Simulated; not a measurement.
# Charge state −1 of V_Li (site 2) in Li5SbO5 (C2/m), part 2 of 2

Aim: the structure, spin and electronic states of V_Li (site 2) in Li5SbO5 (C2/m) with charge −1. The model is a cell of 88 host atoms with 1 Li taken out.

Plane-wave PAW DFT, PBEsol; relaxation and single points of a defect supercell at fixed charge in a uniform background.

So far: The starting structure; Relaxing the atoms, PBEsol.

## 3. Single point

Level of this step: plane-wave PAW DFT, PBEsol; single point of a charged defect supercell on the structure relaxed with PBEsol.

Defect states can disperse in a cell of this size, so the energy is taken again at a 2×2×2 shifted mesh, on the relaxed structure. This run also reports how far each state near the gap is spread.

The sampling is now a 2×2×2 shifted mesh.

qm1.point/input.yaml reads:

```yaml
crystal:
  checkpoint: "../qm1.relax.run"
  host: checkpoint
total_charge: -1
basis:
  ecutwfc: 420
  xc_grid: 2
hamiltonian:
  xc: pbesol
kpoints:
  mp_grid: { grid: [2, 2, 2], shift: [0.5, 0.5, 0.5] }
scf:
  occupations: { method: fermi_dirac, width: 0.01 }
  max_iter: 60
output:
  forces: true
  eigenvalues: true
  charged_corrections:
    epsilon: [3.28, 3.42, 3.24]
    static_epsilon: [[14.06, 0.0, 0.71], [0.0, 11.71, 0.0], [0.71, 0.0, 10.3]]
    defect_position: [0.5, 0.5, 0.75]
  eigenstates: { localisation: true }
  populations: true
  band_densities: [{ bands: [v1, v1] }, { bands: [c1, c1] }]
  write_density: true
  write_potential: true
  volumetric_format: npy
checkpoint:
  read: "../qm1.relax.run"
  write: "../qm1.point.run"
  compress: false
  write_wavefunctions: false
  write_every: 100000
```

Started as:

```bash
$ dft run input.yaml --threads 4 --pin off --max-ram 7536MiB --backend cpu --events-out ev --progress --plain --runs-dir out
```

Numbers of over 12 decimals in the logs are rounded to 6 here.

Log:

```text
[...]
crystal.checkpoint: the structure is that of <dir>, a `relax` run, at its step 8: its result, under pbesol at a charge of -1 e; 87 atoms read, 0 with a starting moment; crystal.structure_sha256 for this input is
[...]
Crystal: 87 atoms, lattice volume = 855.080 Å³
Basis set: ecut = 420 eV, 16739 PW (Γ), exchange–correlation on 144×144×160 points (8 copies of the dense FFT grid, shifted against one another)
Bands: 326, of which v1, the nominal top of the filled ones, is band 239 counted from 1 (238 counted from 0)
Symmetry: 1 space group operations
[...]
k-points: 4 of 8 (time reversal used)
[...]
Stability of the state it starts from, as read at its close in the unpolarized treatment: not read negative (Ritz values of 1 − χ₀K, real part plus size of imaginary part, from 1.0 to 1.1, by its mixing steps under no symmetry)
[...]
iter 1 solved again at ethr=1.54e-6 eV; its pass at ethr=3.10e-3 eV (dr2=7.35e-3 eV) is discarded
[...]
SCF iter   7: F=-81672.778253 eV  HF=-81672.778253 eV  |F-HF|=1.98e-8  |Δ(HF+E_count)|=   4.43e-8  Δρ=2.54e-6  dr2=5.52e-8  ethr=2.09e-11  ⟨swp⟩=17.2  Hψ=9841  notcnv=0
SCF 1 converged in 7 iterations: F = -81672.778253 eV  dr2 = 5.52e-8
[...]
SCF converged after 7 iterations
Free energy (F): -81672.778253 eV
[...]
Internal energy: -81672.778253 eV  (E = F + TS)
E sigma→0 (E₀):  -81672.778253 eV
Fermi energy:    6.610499 eV
[...]
--- Forces (eV/Å), atoms counted from 1 ---
  atom   1  Li     0.00959818     0.00095218     0.01135971
  atom   2  Li     0.00013950    -0.00041005     0.00013341
  [... 13 atoms left out ...]
  atom  16  Li     0.00023493    -0.00239661    -0.00730223
  [... 3 atoms left out ...]
  atom  20  O      0.01418739    -0.00163939     0.03593730
  [... 1 atom left out ...]
  atom  22  O      0.01151317    -0.00050262    -0.03124871
  [... 14 atoms left out ...]
  atom  37  Li     0.01488264     0.00027496    -0.00167518
  [... 20 atoms left out ...]
  atom  58  Li    -0.01492220    -0.00069040     0.00134095
  [... 13 atoms left out ...]
  atom  72  Sb    -0.01024851    -0.00409464     0.00563866
  [... 5 atoms left out ...]
  atom  78  Li    -0.00011054     0.00198393     0.00663389
  [... 3 atoms left out ...]
  atom  82  Sb     0.00937407     0.00412512    -0.00259966
  atom  83  O     -0.01206722     0.00103384     0.03116058
  [... 2 atoms left out ...]
  atom  86  O     -0.01376042     0.00264865    -0.03675102
  [... 1 atom left out ...]
  max |Σ_I F_I| component: 2.20e-6 eV/Å
--- Charged-cell corrections in eV (Makov–Payne, q = -1.000 e, ε = [3.280, 3.420, 3.240] of the electrons, [[14.060, 0.000, 0.710], [0.000, 11.710, 0.000], [0.710, 0.000, 10.300]] with the ions) ---
[...]
F Makov-Payne    = n/a  (the rows are of the electrons' constant alone; dft place-levels tells what screens the charge)
[...]
--- Band table (eV) ---
[...]
[... further k-points left out ...]
--- Löwdin populations: 87 sites ---
  site symbol       q [e]
     0     Li      2.2619
     1     Li      2.2485
  [... 13 atoms left out ...]
    15     Li      2.2589
  [... 3 atoms left out ...]
    19      O      7.0689
  [... 1 atom left out ...]
    21      O      7.0742
  [... 14 atoms left out ...]
    36     Li      2.2591
  [... 20 atoms left out ...]
    57     Li      2.2591
  [... 13 atoms left out ...]
    71     Sb     12.8650
  [... 5 atoms left out ...]
    77     Li      2.2589
  [... 3 atoms left out ...]
    81     Sb     12.8649
    82      O      7.0742
  [... 2 atoms left out ...]
    85      O      7.0690
  [... 1 atom left out ...]
  spilling = 0.009592 (of n_electrons = 478.000000)
--- Band densities, each state counted as filled ---
  window                                       electrons  max residual (eV)  cut levels
  bands: [v1, v1]                               2.000000             1.3e-9           0
  bands: [c1, c1]                               2.000000             2.2e-4           0
```

Elapsed: 2.2 min, on 4 threads of Arm Neoverse V1, shared host; peak memory 5 GiB.

Under PBEsol at a 2×2×2 shifted mesh the largest force component on this structure is 0.04 eV/Å.

From eigenstates.tsv, first k-point; energies on the run's zero. The participation number counts the atoms that a state is spread over, of 87; bands count from 0.

```tsv
spin	band	energy (eV)	occupation	participation	largest share on	share
both	233	4.718	2.00	22.1	O19	0.07
both	234	4.727	2.00	36.9	O10	0.04
both	235	4.750	2.00	22.4	O52	0.07
both	236	4.779	2.00	29.5	O52	0.06
both	237	4.809	2.00	23.5	O41	0.08
both	238	4.991	2.00	12.0	O86	0.12
both	239	8.445	0.00	58.0	Sb50	0.04
both	240	8.781	0.00	53.8	Sb61	0.04
both	241	8.886	0.00	47.9	Sb6	0.05
both	242	9.104	0.00	43.6	Sb17	0.05
both	243	9.959	0.00	24.6	Li24	0.11
```

Under PBEsol at the first k-point of a 2×2×2 shifted mesh, the highest filled state is spread over 12 of 87 atoms, and the lowest empty one, 3.45 eV above it, is spread over 58 of 87 atoms.

Valence electrons by atom (Löwdin), nearest atoms first, with the excess over far atoms of the same element, which can also hold differences between inequivalent host sites (the log counts sites from 0):

```tsv
atom	distance from the centre (Å)	electrons	excess
O83	2.06	7.074	0.020
O22	2.06	7.074	0.020
O20	2.31	7.069	0.015
O86	2.31	7.069	0.015
Li78	2.37	2.259	-0.002
Li16	2.37	2.259	-0.002
Sb72	2.89	12.865	-0.024
Sb82	2.89	12.865	-0.025
```

Smooth density of the highest filled band in the ac plane at fractional y = 0.500, through the centre, with atoms of Li and Sb within 0.45 Å of it.

Values in units of 1e-2 Å⁻³, 13 rows by 16 columns, each cell a mean:
```
0.0 0.0 0.1 0.0 0.1 0.4 0.2 0.1 0.1 0.5 1.2 0.5 0.1 0.0 0.0 0.0
0.0 0.3 0.2 0.1 0.6 1.4 1.6 0.3 0.6 3.7 2.0 0.1 0.0 0.1 0.0 0.0
0.0 0.0 0.0 0.0 0.2 2.0 2.2 0.2 0.2 0.6 0.3 0.1 0.0 0.1 0.0 0.0
0.0 0.0 0.0 0.0 0.1 0.3 0.3 0.1 0.0 0.7 1.7 0.4 0.0 0.0 0.0 0.0
0.0 0.0 0.1 0.0 0.0 0.9 3.5 1.2 0.2 1.9 2.3 0.6 0.1 0.1 0.2 0.1
0.0 0.0 0.0 0.0 0.2 0.9 1.7 0.3 0.1 0.2 0.8 0.4 0.0 0.1 0.2 0.0
0.0 0.0 0.0 0.0 0.3 0.7 0.3 0.1 0.2 0.2 0.7 0.4 0.1 0.0 0.0 0.0
0.0 0.1 0.1 0.0 0.2 1.0 0.7 0.1 0.1 1.4 1.2 0.2 0.0 0.0 0.0 0.0
0.0 0.1 0.1 0.1 0.3 1.5 3.8 0.8 0.5 2.6 1.1 0.1 0.0 0.0 0.0 0.0
0.0 0.0 0.0 0.0 0.1 1.0 1.2 0.2 0.0 0.4 0.6 0.1 0.0 0.0 0.0 0.0
0.0 0.0 0.0 0.0 0.0 0.3 1.4 0.7 0.3 3.3 2.6 0.3 0.1 0.0 0.1 0.0
0.0 0.0 0.1 0.0 0.0 0.7 2.9 0.7 0.1 0.6 1.6 0.6 0.1 0.1 0.2 0.0
0.0 0.0 0.0 0.0 0.3 1.0 0.6 0.1 0.1 0.1 0.3 0.2 0.0 0.0 0.0 0.0
```
Columns run along a (10.5 Å), rows up along c (11.6 Å). Atoms in or near the plane, at fractional coordinates: Li at (0.00, 0.25), Sb at (0.00, 0.00), Li at (0.00, 0.75), Sb at (0.00, 0.50), Li at (0.50, 0.25), Sb at (0.50, 0.00), Sb at (0.50, 0.50).

Smooth density of the lowest empty band in the ac plane at fractional y = 0.500, through the centre, with atoms of Li and Sb within 0.45 Å of it.

Values in units of 1e-3 Å⁻³, 13 rows by 16 columns, each cell a mean:
```
 5.7  4.7  1.7  0.3  0.2  0.3  2.3  2.9  2.3  2.6  2.2  0.4  0.3  0.9  5.9  6.2
 0.9  3.7  1.6  1.0  0.4  2.4  2.0  0.8  0.5  1.8  1.2  0.7  0.4  3.3  6.7  1.3
 0.2  0.5  1.4  1.3  0.9  0.9  0.3  0.1  0.1  0.2  0.5  0.8  1.5  2.2  1.1  0.2
 0.4  0.4  1.4  1.8  1.0  0.5  0.3  0.2  0.2  0.2  0.4  0.8  1.3  1.5  0.9  0.3
 0.3  4.2  6.4  0.8  0.7  0.7  0.7  0.2  0.3  0.9  3.1  0.8  0.9  1.3  1.6  0.7
 7.3  5.1  1.3  0.3  0.5  1.7  4.4  2.0  3.3  2.2  0.6  0.2  0.4  1.3  5.6  5.0
-2.2  7.7  1.2  0.2  0.2  0.2  2.3  2.3  0.1  3.4  0.5  0.2  0.2  0.6  6.3  4.7
 5.0  4.8  2.7  0.8  0.3  0.4  1.6  2.8  2.1  3.7  2.7  0.6  0.3  1.0  3.8  5.9
 0.1  0.7  1.3  1.3  0.6  2.7  3.5  0.2  0.1  0.6  0.8  0.9  0.9  4.2  7.4  0.5
 0.5  0.6  1.5  1.7  1.2  0.9  0.4  0.2  0.3  0.3  0.8  1.1  1.7  1.7  0.7  0.3
 0.1  2.2  4.0  1.4  1.1  0.9  0.4  0.1  0.1  1.1  2.8  0.8  1.2  1.6  0.7  0.1
 3.4  4.7  4.4  0.3  0.6  1.5  4.4  1.1  1.5  1.9  1.9  0.3  0.8  1.6  5.1  1.9
 2.1  9.3  1.5  0.3  0.2  0.5  2.0  2.7  1.6  3.9  0.5  0.2  0.3  0.6  4.0  4.8
```
Columns run along a (10.5 Å), rows up along c (11.6 Å). Atoms in or near the plane, at fractional coordinates: Li at (0.00, 0.25), Sb at (0.00, 0.00), Li at (0.00, 0.75), Sb at (0.00, 0.50), Li at (0.50, 0.25), Sb at (0.50, 0.00), Sb at (0.50, 0.50).

Electrostatic potential energy in the ac plane at fractional y = 0.500, through the centre, with atoms of Li and Sb within 0.45 Å of it. With pseudopotentials it is smooth inside the atoms' cores, unlike the true potential.

Ten even steps from '_' (-21 eV) to '@' (12 eV), each cell a mean:
```
____--##%%@@@@@@@@@@%%++________..++##%%@@@@@@@@%%**::____
..==++==**%%@@@@@@@@%%**::....::++==::**%%@@@@@@%%##==....
##%%++==##@@@@@@@@%%++++##**##%%%%++++%%@@@@@@@@##==++****
%%%%%%%%@@@@@@@@%%**--++@@@@@@@@@@@@@@@@%%%%@@%%..__==%%%%
==++##%%@@@@%%%%@@%%%%@@@@@@@@@@@@@@@@@@%%%%@@%%****%%%%**
__::**%%@@@@@@@@@@@@@@@@@@@@@@@@@@@@@@@@%%%%@@@@@@@@%%++..
..++%%@@%%@@@@%%%%%%@@@@@@@@@@@@@@@@@@@@@@@@@@@@@@@@%%++..
##%%%%++::++%%%%%%%%@@@@@@@@@@@@@@@@##**%%%%%%@@@@@@%%%%##
%%%%**::..**@@@@@@@@@@%%@@@@@@%%%%##--==%%@@@@@@@@%%##%%%%
++==++**##@@@@@@@@%%==::++##++====****%%@@@@@@@@%%----****
____..++%%@@@@@@@@%%====++::______--##%%@@@@@@@@%%**++==..
______++%%@@@@@@@@@@%%**::________::##%%@@@@@@@@%%%%==____
____::**%%@@@@@@@@@@%%++..______..++##%%@@@@%%@@%%##--____
..==++==++%%@@@@@@@@%%##--....--++==--**%%@@@@@@%%##++::..
##%%**==**@@@@@@@@@@##==****######--::##@@@@@@@@##====****
%%%%%%%%@@@@@@@@@@##....**%%%%%%%%%%%%@@@@@@@@%%::__--%%%%
==++##%%@@@@%%%%@@%%**##%%##++==**%%@@@@@@%%@@%%++++##%%**
__::**%%@@@@@@@@@@@@@@@@##--____==%%@@@@@@@@@@@@@@@@%%**..
..++%%@@%%@@@@@@@@@@@@%%##::..::##@@@@@@@@@@%%@@@@@@%%++..
##%%%%==::++%%%%%%@@@@@@%%####%%%%**--++%%@@%%%%@@@@%%%%##
%%%%++....**@@@@@@@@%%**##%%%%%%%%--..++%%@@@@@@@@%%##%%%%
====++**##@@@@@@@@%%--..++##++++++**##%%@@@@@@@@##--==****
____::**%%@@@@%%@@%%**++++::______==##%%@@@@@@@@%%**++--__
____..++%%@@@@%%@@@@%%**..________--##%%@@@@@@@@%%##==____
```
Columns run along a (10.5 Å; values clipped at the 3rd and 97th percentile), rows up along c (11.6 Å). Atoms in or near the plane, at fractional coordinates: Li at (0.00, 0.25), Sb at (0.00, 0.00), Li at (0.00, 0.75), Sb at (0.00, 0.50), Li at (0.50, 0.25), Sb at (0.50, 0.00), Sb at (0.50, 0.50).

From the caveats of place-levels on the PBEsol run of this state at a 2×2×2 shifted mesh, each cut to its opening words:

- charge −1: it parts from the run at its places by a charge that spreads by about 5.3 Å along one vector (1.9 Å or more is wide), by its potential at epsilon [3.28, 3.42, [...]
- charge −1: its displacements don't fall off away from the defect: farther atoms stand 0.098 Å off the host's places

## 4. Results

```yaml
charge: −1
total_moment: none, the run has no spin polarisation
energy_gained_in_the_first_finished_relaxation_of_this_state_as_set_up: 1.73 eV, from the randomly displaced start
largest_displacement_from_the_ideal_sites: 0.30 Å
atoms_nearest_to_the_centre: O 2.06, O 2.06, O 2.31, O 2.31, Li 2.37, Li 2.37 Å
highest_filled_state_at_the_first_k_point: spread over 12 of 87 atoms
lowest_empty_state_at_the_first_k_point: 3.45 eV above it, spread over 58 of 87 atoms
```

At charge −1 the cell relaxes by 1.73 eV from its start (a figure that depends in part on that start) in its first finished relaxation; after the last one (PBEsol) atoms stand up to 0.30 Å from the ideal sites; at the first k-point the highest filled state is spread over 12 of 87 atoms and the lowest empty one lies 3.45 eV above it. place-levels (PBEsol) holds charge −1 at 0 μB, and puts (0/−1) at 0.20 eV above the valence top, with a gap of 3.13 eV. The energy fell by 1.733 eV from the randomly displaced start; against the sites as typed, O74 ends farthest off, by 0.30 Å, once the mean shift is taken out. Against a neutral run at the same places, place-levels reads the difference in charge as wide (5.30 Å where it is widest against the cell, wide from 1.90 Å); the carrier so read can be that of either run. What this leaves open: the images are only 8.1 Å apart; PBEsol makes the gap too small and tends to spread out bound carriers; spin–orbit coupling, which can matter with heavy atoms, is left out.

[Logs are printed without paths, hosts, clocks, repeated set-up lines and the standing remarks that a program may print on its own settings, such as how far it seeks lower states.]

[Hosts, paths, dates, database ids (printed as entryN), source tags and the programs' standing remarks are cut or masked in the printed files.]

[A defect's name tells the site on which it was built; relaxed atoms can leave that site.]

[For some hosts the program warned that the k-mesh of the response run may be too coarse for force constants and the static dielectric constant; such warnings are not shown here.]
